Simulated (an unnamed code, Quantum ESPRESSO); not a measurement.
# CsI: heat capacity C_V against temperature, fitted and tested on a withheld row

System: CsI, 1 Cs and 1 I in the cell, space group Pm-3m. Cell as run: a = 4.508, b = 4.508, c = 4.508 Å, angles 90.0, 90.0, 90.0°, 2 atoms.

Method: DFT PBEsol, scalar-relativistic, plane waves, PseudoDojo norm-conserving pseudopotentials (Quantum ESPRESSO 7.5). Settings shared by all rows: cutoff 70 Ry, 4×4×4 k-mesh, fixed occupations, 2×2×2 q-mesh, acoustic sum rule “simple”, DOS mesh 10×10×10. These are harmonic frequencies at zero temperature: anharmonic shifts and linewidths and thermal expansion are left out. Spin-orbit coupling is left out, which can matter for the heavy elements here. The unnamed code's log warns that force constants on this k mesh are to be taken as unconverged, an error that the frequencies of both programs share.

Harmonic thermodynamic functions per atom, summed over the density of states scaled to three modes an atom; melting is ignored.

Results; the value marked ? is withheld:

| temperature (K) | heat capacity C_V (J/mol-atom/K) |
| --- | --- |
| 0 | 0.00 |
| 50 | 21.02 |
| 100 | 23.86 |
| 200 | 24.67 |
| 300 | 24.82 |
| 400 | 24.87 |
| 500 | 24.90 |
| 600 | 24.91 |
| 700 | 24.92 |
| 800 | 24.93 |
| 900 | 24.93 |
| 1000 | ? |

Choose a law, fit it, and give the withheld heat capacity C_V (temperature = 1000 K).

**Law.** At high temperature the harmonic heat capacity approaches 3R as C_V = 3R (1 − Θ²/20T² + b/T⁴), a parabola in 1/T², with Θ the second-moment Debye temperature. Only rows above 0.85 × 3R are used. In symbols, C_V = c0 + c1 w + c2 w², w = 10⁴/T², with heat capacity C_V in J/mol-atom/K.

**Fit.** Least squares on 9 rows gives c0 = 24.9429, c1 = -1.1019 and c2 = 0.019041.

| temperature (K) | w | computed | fit | computed − fit |
| --- | --- | --- | --- | --- |
| 100 | 1 | 23.86 | 23.860 | 0.000 |
| 200 | 0.25 | 24.67 | 24.669 | 0.001 |
| 300 | 0.11111 | 24.82 | 24.821 | -0.001 |
| 400 | 0.0625 | 24.87 | 24.874 | -0.004 |
| 500 | 0.04 | 24.90 | 24.899 | 0.001 |
| 600 | 0.027778 | 24.91 | 24.912 | -0.002 |
| 700 | 0.020408 | 24.92 | 24.920 | 0.000 |
| 800 | 0.015625 | 24.93 | 24.926 | 0.004 |
| 900 | 0.012346 | 24.93 | 24.929 | 0.001 |

The intercept, 24.94, stands against 3R = 24.94 J/(mol K). From the linear term, Θ = √(−20 × 10⁴ c1 / c0) = 94 K.

**Prediction.** At temperature = 1000 K, w = 0.01, so the law predicts 24.932 J/mol-atom/K. The computed value is 24.93 J/mol-atom/K, within one unit of its last digit of the prediction. The row lies beyond the fitted rows, so this is an extrapolation. The miss is of the size of the rounding of the printed values.

Measured cost of this study's runs, whether or not they are used above (PBEsol, CsI, 2 atoms, k-mesh 4×4×4, cutoff 70 Ry), on shared hosts:

| program | run | q-mesh | hardware | wall time |
| --- | --- | --- | --- | --- |
| Quantum ESPRESSO's pw.x | SCF | – | 2 MPI ranks of Intel Xeon Platinum 8488C (Sapphire Rapids) | 6.5 s |
| Quantum ESPRESSO's ph.x | phonons by linear response | 2×2×2 | 2 MPI ranks of Intel Xeon Platinum 8488C (Sapphire Rapids) | 4.6 min |
| Quantum ESPRESSO's matdyn.x | phonon density of states | 2×2×2 | 1 thread of Intel Xeon Platinum 8488C (Sapphire Rapids) | 1.4 s |

Each time is that of one step. Some steps read the files of earlier runs, which need not all be listed here.

[Hosts, paths, dates, database ids (printed as entryN), source tags and the programs' standing remarks are cut or masked in the printed files.]
